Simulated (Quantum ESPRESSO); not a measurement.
# Angle-resolved view of the (100) face of bcc Be (8-atom slab), part 3 of 8

Aim: the bands that angle-resolved photoemission would see on the (100) face of bcc Be (8-atom slab), and the vacuum level.

Quantum ESPRESSO 7.5; DFT, PBEsol, plane waves, ultrasoft GBRV pseudopotentials, scalar-relativistic.

So far. Step 2 (The crystal that the slab is cut from): The run ends at a pressure of -1.94 GPa.

This is not the structure that Be takes at ambient pressure and room temperature (hexagonal, No. 194); it is a model or a phase of other conditions.

### 4. Self-consistent run

The self-consistent run comes first.

Input file scf.in:

```
&control
  calculation = 'scf'
  prefix = 'pes'
  outdir = './tmp'
  pseudo_dir = './pp'
  tprnfor = .true.
/
&system
  ibrav = 0
  nat = 8
  ntyp = 1
  ecutwfc = 40.0
  ecutrho = 200.0
  occupations = 'smearing'
  nbnd = 24
  smearing = 'fd'
  degauss = 0.00367
/
&electrons
  conv_thr = 4.8e-08
  mixing_beta = 0.3
  electron_maxstep = 120
  mixing_mode = 'local-TF'
/
ATOMIC_SPECIES
Be 9.0122 be_pbesol_v1.4.uspp.F.UPF
CELL_PARAMETERS angstrom
 2.506242000 0.000000000 0.000000000
 0.000000000 2.506242000 0.000000000
 0.000000000 0.000000000 21.771847040
ATOMIC_POSITIONS crystal
Be 1.000000000 1.000000000 0.699693630
Be 0.500000000 0.500000000 0.644725230
Be 1.000000000 1.000000000 0.586709830
Be 0.500000000 0.500000000 0.528778470
Be 1.000000000 1.000000000 0.471221530
Be 0.500000000 0.500000000 0.413290170
Be 1.000000000 1.000000000 0.355274770
Be 0.500000000 0.500000000 0.300306370
K_POINTS automatic
14 14 1 0 0 0
```

Command:

```
$ OMP_NUM_THREADS=1 mpirun -n 4 pw.x -nk 4 -in scf.in > scf.out
```

The program printed:

```text
[banner, memory and clock lines left out]
Program PWSCF v.7.5 starts

          URL

     Message from routine setup:
     using ibrav=0 with symmetry is DISCOURAGED, use correct ibrav instead

     G-vector sticks info

     bravais-lattice index     =            0
     lattice parameter (alat)  =       4.7361  a.u.
     unit-cell volume          =     922.8644 (a.u.)^3
     number of atoms/cell      =            8
     number of atomic types    =            1
     number of electrons       =        32.00
     number of Kohn-Sham states=           24
     kinetic-energy cutoff     =      40.0000  Ry
     charge density cutoff     =     200.0000  Ry
     scf convergence threshold =      4.8E-08
     mixing beta               =       0.3000
     number of iterations used =            8  local-TF  mixing
     Exchange-correlation= SLA  PW   PSX  PSC
                           (   1   4  10   8   0   0   0)

     celldm(1)=   4.736111  celldm(2)=   0.000000  celldm(3)=   0.000000
     celldm(4)=   0.000000  celldm(5)=   0.000000  celldm(6)=   0.000000

     crystal axes: (cart. coord. in units of alat)
               a(1) = (   1.000000   0.000000   0.000000 )
               a(2) = (   0.000000   1.000000   0.000000 )
               a(3) = (   0.000000   0.000000   8.687049 )

     reciprocal axes: (cart. coord. in units 2 pi/alat)
               b(1) = (  1.000000  0.000000  0.000000 )
               b(2) = (  0.000000  1.000000  0.000000 )
               b(3) = (  0.000000  0.000000  0.115114 )

     PseudoPot. # 1 for Be read from file:
     ./pp/be_pbesol_v1.4.uspp.F.UPF
     Pseudo is Ultrasoft, Zval =  4.0
     Generated by new atomic code, or converted to UPF format
     Using radial grid of  769 points,  6 beta functions with:
                l(1) =   0
                l(2) =   0
                l(3) =   0
                l(4) =   1
                l(5) =   1
                l(6) =   2
     Q(r) pseudized with 10 coefficients,  rinner =    1.000   1.000   1.000
                                                       1.000   1.000

     atomic species   valence    mass     pseudopotential
     Be                4.00     9.01220     Be( 1.00)

     16 Sym. Ops., with inversion, found ( 8 have fractional translation)

   Cartesian axes

     site n.     atom                  positions (alat units)
         1        Be     tau(   1) = (   1.0000000   1.0000000   6.0782728  )
         2        Be     tau(   2) = (   0.5000000   0.5000000   5.6007597  )
         3        Be     tau(   3) = (   1.0000000   1.0000000   5.0967770  )
         4        Be     tau(   4) = (   0.5000000   0.5000000   4.5935245  )
         5        Be     tau(   5) = (   1.0000000   1.0000000   4.0935245  )
         6        Be     tau(   6) = (   0.5000000   0.5000000   3.5902720  )
         7        Be     tau(   7) = (   1.0000000   1.0000000   3.0862893  )
         8        Be     tau(   8) = (   0.5000000   0.5000000   2.6087761  )

     number of k points=    36  Fermi-Dirac smearing, width (Ry)=  0.0037
                       cart. coord. in units 2pi/alat
        k(    1) = (   0.0000000   0.0000000   0.0000000), wk =   0.0102041
        k(    2) = (   0.0000000   0.0714286   0.0000000), wk =   0.0408163
        k(    3) = (   0.0000000   0.1428571   0.0000000), wk =   0.0408163
        k(    4) = (   0.0000000   0.2142857   0.0000000), wk =   0.0408163
        k(    5) = (   0.0000000   0.2857143   0.0000000), wk =   0.0408163
        k(    6) = (   0.0000000   0.3571429   0.0000000), wk =   0.0408163
        k(    7) = (   0.0000000   0.4285714   0.0000000), wk =   0.0408163
        k(    8) = (   0.0000000  -0.5000000   0.0000000), wk =   0.0204082
        k(    9) = (   0.0714286   0.0714286   0.0000000), wk =   0.0408163
        k(   10) = (   0.0714286   0.1428571   0.0000000), wk =   0.0816327
        k(   11) = (   0.0714286   0.2142857   0.0000000), wk =   0.0816327
        k(   12) = (   0.0714286   0.2857143   0.0000000), wk =   0.0816327
        k(   13) = (   0.0714286   0.3571429   0.0000000), wk =   0.0816327
        k(   14) = (   0.0714286   0.4285714   0.0000000), wk =   0.0816327
        k(   15) = (   0.0714286  -0.5000000   0.0000000), wk =   0.0408163
        k(   16) = (   0.1428571   0.1428571   0.0000000), wk =   0.0408163
[...]
k(   29) = (   0.2857143   0.4285714   0.0000000), wk =   0.0816327
        k(   30) = (   0.2857143  -0.5000000   0.0000000), wk =   0.0408163
        k(   31) = (   0.3571429   0.3571429   0.0000000), wk =   0.0408163
        k(   32) = (   0.3571429   0.4285714   0.0000000), wk =   0.0816327
        k(   33) = (   0.3571429  -0.5000000   0.0000000), wk =   0.0408163
        k(   34) = (   0.4285714   0.4285714   0.0000000), wk =   0.0408163
        k(   35) = (   0.4285714  -0.5000000   0.0000000), wk =   0.0408163
        k(   36) = (  -0.5000000  -0.5000000   0.0000000), wk =   0.0102041

     Dense  grid:    44109 G-vectors     FFT dimensions: (  24,  24, 192)

     Smooth grid:    31713 G-vectors     FFT dimensions: (  20,  20, 180)

     Initial potential from superposition of free atoms

     starting charge      31.9987, renormalised to      32.0000

     negative rho (up, down):  6.536E-05 0.000E+00
     Starting wfcs are   40 randomized atomic wfcs

     per-process dynamical memory:    51.1 Mb

     Self-consistent Calculation

     iteration #  1     ecut=    40.00 Ry     beta= 0.30
     Davidson diagonalization with overlap
     ethr =  1.00E-02,  avg # of iterations =  2.0

     negative rho (up, down):  4.382E-08 0.000E+00

     total energy              =    -224.72357508 Ry
     estimated scf accuracy    <       0.87911598 Ry

     iteration #  2     ecut=    40.00 Ry     beta= 0.30
     Davidson diagonalization with overlap
     ethr =  2.75E-03,  avg # of iterations =  1.0

     total energy              =    -224.56819487 Ry
     estimated scf accuracy    <       0.65071881 Ry

     iteration #  3     ecut=    40.00 Ry     beta= 0.30
     Davidson diagonalization with overlap
     ethr =  2.03E-03,  avg # of iterations =  2.2

     total energy              =    -224.63736359 Ry
     estimated scf accuracy    <       0.03987159 Ry

     iteration #  4     ecut=    40.00 Ry     beta= 0.30
     Davidson diagonalization with overlap
     ethr =  1.25E-04,  avg # of iterations =  4.1

     negative rho (up, down):  3.460E-06 0.000E+00

     total energy              =    -224.63084594 Ry
     estimated scf accuracy    <       0.03169587 Ry

     iteration #  5     ecut=    40.00 Ry     beta= 0.30
[...]
iteration #  7     ecut=    40.00 Ry     beta= 0.30
     Davidson diagonalization with overlap
     ethr =  4.56E-05,  avg # of iterations =  4.4

     negative rho (up, down):  1.079E-02 0.000E+00

     total energy              =    -224.62729028 Ry
     estimated scf accuracy    <       0.00690718 Ry

     iteration #  8     ecut=    40.00 Ry     beta= 0.30
     Davidson diagonalization with overlap
     ethr =  2.16E-05,  avg # of iterations =  6.0

     negative rho (up, down):  1.976E-03 0.000E+00

     total energy              =    -224.62730421 Ry
     estimated scf accuracy    <       0.00768657 Ry

     iteration #  9     ecut=    40.00 Ry     beta= 0.30
     Davidson diagonalization with overlap
     ethr =  2.16E-05,  avg # of iterations =  4.6

     negative rho (up, down):  5.947E-03 0.000E+00

     total energy              =    -224.62842908 Ry
     estimated scf accuracy    <       0.00391680 Ry

     iteration # 10     ecut=    40.00 Ry     beta= 0.30
     Davidson diagonalization with overlap
     ethr =  1.22E-05,  avg # of iterations =  3.7

     negative rho (up, down):  3.515E-04 0.000E+00

     total energy              =    -224.62873926 Ry
     estimated scf accuracy    <       0.00017493 Ry

     iteration # 11     ecut=    40.00 Ry     beta= 0.30
     Davidson diagonalization with overlap
     ethr =  5.47E-07,  avg # of iterations =  5.1

     negative rho (up, down):  3.513E-04 0.000E+00

     total energy              =    -224.62876298 Ry
     estimated scf accuracy    <       0.00001303 Ry

     iteration # 12     ecut=    40.00 Ry     beta= 0.30
     Davidson diagonalization with overlap
     ethr =  4.07E-08,  avg # of iterations =  1.8

     negative rho (up, down):  4.291E-05 0.000E+00

     total energy              =    -224.62877074 Ry
     estimated scf accuracy    <       0.00000130 Ry

     iteration # 13     ecut=    40.00 Ry     beta= 0.30
     Davidson diagonalization with overlap
     ethr =  4.05E-09,  avg # of iterations =  4.2

     negative rho (up, down):  4.744E-05 0.000E+00

     End of self-consistent calculation

          k = 0.0000 0.0000 0.0000 (  3951 PWs)   bands (ev):

   -97.7377 -97.7376 -97.0933 -97.0925 -97.0054 -96.9825 -96.7445 -96.7444
    -9.1052  -8.3523  -7.1197  -5.4362  -3.4684  -1.4427   0.6102   2.6853
     4.6861   5.8490   6.2255   7.1223   7.1223   7.8659   7.9678   7.9678

          k = 0.0000 0.0714 0.0000 (  3953 PWs)   bands (ev):

   -97.7376 -97.7375 -97.0930 -97.0924 -97.0051 -96.9827 -96.7444 -96.7444
    -9.0161  -8.2638  -7.0324  -5.3504  -3.3839  -1.3601   0.6881   2.7570
     4.7526   5.9602   6.0173   6.4812   7.1353   7.2359   7.9869   8.0798

          k = 0.0000 0.1429 0.0000 (  3943 PWs)   bands (ev):

   -97.7372 -97.7372 -97.0924 -97.0919 -97.0041 -96.9834 -96.7441 -96.7441
    -8.7485  -7.9982  -6.7711  -5.0948  -3.1356  -1.1258   0.8837   2.8372
     4.3730   4.6402   5.8324   6.3611   6.7570   6.8614   7.5762   8.3304

          k = 0.0000 0.2143 0.0000 (  3941 PWs)   bands (ev):

   -97.7368 -97.7367 -97.0915 -97.0912 -97.0026 -96.9845 -96.7438 -96.7437
    -8.3012  -7.5552  -6.3374  -4.6759  -2.7429  -0.7990   0.9635   1.8034
     3.5451   3.6882   5.3737   5.9418   6.8070   7.1761   7.3369   8.1414

          k = 0.0000 0.2857 0.0000 (  3920 PWs)   bands (ev):

   -97.7361 -97.7361 -97.0904 -97.0903 -97.0005 -96.9860 -96.7433 -96.7433
    -7.6724  -6.9342  -5.7347  -4.1091  -2.2577  -0.5807   0.0278   0.2363
     3.1239   3.2205   5.0675   5.3101   6.8217   7.4931   7.7770   8.2190

          k = 0.0000 0.3571 0.0000 (  3928 PWs)   bands (ev):

   -97.7357 -97.7356 -97.0896 -97.0895 -96.9981 -96.9881 -96.7430 -96.7429
[...]
k = 0.0000 0.4286 0.0000 (  3962 PWs)   bands (ev):

[...]
k = 0.0000-0.5000 0.0000 (  3986 PWs)   bands (ev):

[...]
k = 0.0714 0.0714 0.0000 (  3955 PWs)   bands (ev):

[...]
k = 0.0714 0.1429 0.0000 (  3945 PWs)   bands (ev):

[...]
k = 0.0714 0.2143 0.0000 (  3919 PWs)   bands (ev):

[...]
k = 0.0714 0.2857 0.0000 (  3927 PWs)   bands (ev):

[...]
k = 0.0714 0.3571 0.0000 (  3940 PWs)   bands (ev):

[...]
k = 0.0714 0.4286 0.0000 (  3959 PWs)   bands (ev):

[...]
k = 0.0714-0.5000 0.0000 (  3968 PWs)   bands (ev):

[...]
k = 0.1429 0.1429 0.0000 (  3935 PWs)   bands (ev):

[...]
k = 0.1429 0.2143 0.0000 (  3935 PWs)   bands (ev):

[...]
k = 0.1429 0.2857 0.0000 (  3943 PWs)   bands (ev):

[...]
k = 0.1429-0.5000 0.0000 (  3956 PWs)   bands (ev):

[...]
k = 0.2143 0.3571 0.0000 (  3939 PWs)   bands (ev):

[...]
k = 0.2143 0.4286 0.0000 (  3939 PWs)   bands (ev):

[...]
k = 0.2143-0.5000 0.0000 (  3944 PWs)   bands (ev):

[...]
k = 0.2857 0.2857 0.0000 (  3933 PWs)   bands (ev):

[...]
k = 0.2857 0.3571 0.0000 (  3951 PWs)   bands (ev):

[...]
k = 0.2857 0.4286 0.0000 (  3956 PWs)   bands (ev):

[...]
k = 0.2857-0.5000 0.0000 (  3944 PWs)   bands (ev):

[...]
k = 0.3571 0.3571 0.0000 (  3955 PWs)   bands (ev):

[...]
k = 0.3571 0.4286 0.0000 (  3952 PWs)   bands (ev):

[...]
k = 0.3571-0.5000 0.0000 (  3952 PWs)   bands (ev):

[...]
k = 0.4286 0.4286 0.0000 (  3944 PWs)   bands (ev):

[...]
-3.0251  -2.2118  -1.8186  -0.9225  -0.9156   0.5459   0.7877   2.4420
     2.6240   3.2175   3.5583   3.5689   4.7229   5.0492   5.2282   5.6901

          k = 0.4286-0.5000 0.0000 (  3950 PWs)   bands (ev):

   -97.7335 -97.7335 -97.0869 -97.0869 -96.9910 -96.9910 -96.7407 -96.7407
    -2.2834  -2.2834  -1.4212  -1.4212  -0.0362  -0.0362   1.7830   1.7830
     3.6564   3.6564   3.7350   3.7350   3.7629   3.7629   5.0274   5.0274

          k =-0.5000-0.5000 0.0000 (  3932 PWs)   bands (ev):

   -97.7333 -97.7333 -97.0867 -97.0867 -96.9909 -96.9909 -96.7405 -96.7405
    -2.0532  -2.0532  -1.1565  -1.1565   0.3128   0.3128   2.3922   2.3922
     3.2441   3.2441   3.3290   3.3290   3.4209   3.4209   4.9983   4.9983

     the Fermi energy is     2.6540 ev

!    total energy              =    -224.62877124 Ry
     estimated scf accuracy    <       0.00000004 Ry
     smearing contrib. (-TS)   =      -0.00056709 Ry
     internal energy E=F+TS    =    -224.62820415 Ry

     The total energy is F=E-TS. E is the sum of the following terms:
     one-electron contribution =   -1274.75284638 Ry
     hartree contribution      =     604.30040001 Ry
     xc contribution           =     -39.50836517 Ry
     ewald contribution        =     485.33260738 Ry

     convergence has been achieved in  13 iterations

     Forces acting on atoms (cartesian axes, Ry/au):

     atom    1 type  1   force =     0.00000000    0.00000000   -0.00291300
     atom    2 type  1   force =     0.00000000    0.00000000   -0.00274194
     atom    3 type  1   force =     0.00000000    0.00000000   -0.00101868
     atom    4 type  1   force =     0.00000000    0.00000000    0.00185010
     atom    5 type  1   force =     0.00000000    0.00000000   -0.00185010
     atom    6 type  1   force =     0.00000000    0.00000000    0.00101868
     atom    7 type  1   force =     0.00000000    0.00000000    0.00274194
     atom    8 type  1   force =     0.00000000    0.00000000    0.00291300

     Total force =     0.006398     Total SCF correction =     0.000213

     XML data file, charge density, pseudopotentials, collected wavefunctions

                                        0.00s GPU  (     561 calls)
```

Wall time 13 s (4 MPI ranks of Intel Xeon 6975P-C (Granite Rapids), shared host); 50 s of CPU time.

Numbers from this step:

```yaml
free_energy: -3056.2301 eV
fermi_energy: 2.654 eV
```

### 5. Planar potential and vacuum level

pp.x writes the bare plus Hartree potential and average.x takes its planar mean, whose flat part in the vacuum is the vacuum level.

Input file pp.in:

```
&inputpp
  prefix = 'pes'
  outdir = './tmp'
  filplot = 'v.dat'
  plot_num = 11
/
```

Input file average.in:

```
1
v.dat
1.0
400
3
3.779
```

Command:

```
$ OMP_NUM_THREADS=1 pp.x -in pp.in > pp.out
$ OMP_NUM_THREADS=1 average.x < average.in > average.out
```

The program printed:

```text
[banner, memory and clock lines left out]
Program POST-PROC v.7.5 starts

          URL

     ./tmp/pes.save/

     IMPORTANT: XC functional enforced from input :
     Exchange-correlation= PBESOL
                           (   1   4  10   8   0   0   0)
     Any further DFT definition will be discarded
     Please, verify this is what you really want

     G-vector sticks info

     negative rho (up, down):  4.744E-05 0.000E+00

     Calling punch_plot, plot_num =  11
     Writing data to file  v.dat
     Message from routine chdens:
     namelist plot not found or invalid, exiting
```

It took 2.5 s on 1 MPI rank.

This step gave:

```
work function, upper face : 3.333 eV
work function, lower face : 3.333 eV
```

The planar mean, electrostatic potential oscillates, so the rows of the table below give means over windows of 1.25 Å about each position, cut where the curve ends. Its maxima inside the range that stand out by 2 % of the span (Å: eV): 7.1: -6.28, 8.4: -5.77, 9.6: -5.77, 10.9: -5.86, 12.1: -5.77, 13.4: -5.77, 14.6: -6.28. Its minima: 6.8: -6.98, 7.5: -6.93, 8.8: -6.95, 10.5: -6.94, 11.3: -6.94, 13.0: -6.95, 14.3: -6.93, 15.0: -6.98.

From the Fermi level. Table of planar mean, electrostatic potential by z; means over each step:

```
z (Å)  planar mean, electrostatic potential (eV)
 0.62                                       3.33
 1.88                                       3.33
 3.12                                       3.32
 4.38                                       3.11
 5.62                                     -0.487
 6.88                                      -6.59
 8.12                                      -6.52
 9.38                                      -6.56
10.62                                      -6.60
11.88                                      -6.56
13.12                                      -6.56
14.38                                      -6.70
15.62                                      -4.01
16.88                                       2.55
18.12                                       3.29
19.38                                       3.33
20.62                                       3.33
```

[end of part 3 of 8]

[Logs are printed without paths, hosts, clocks, repeated set-up lines and the standing remarks that a program may print on its own settings, such as how far it seeks lower states.]

[Hosts, paths, dates, database ids (printed as entryN), source tags and the programs' standing remarks are cut or masked in the printed files.]

[Maps of the electrostatic potential energy from the unnamed code leave out the sawtooth potential of an applied field or a dipole correction, so their vacuum need not be flat; work functions include it.]
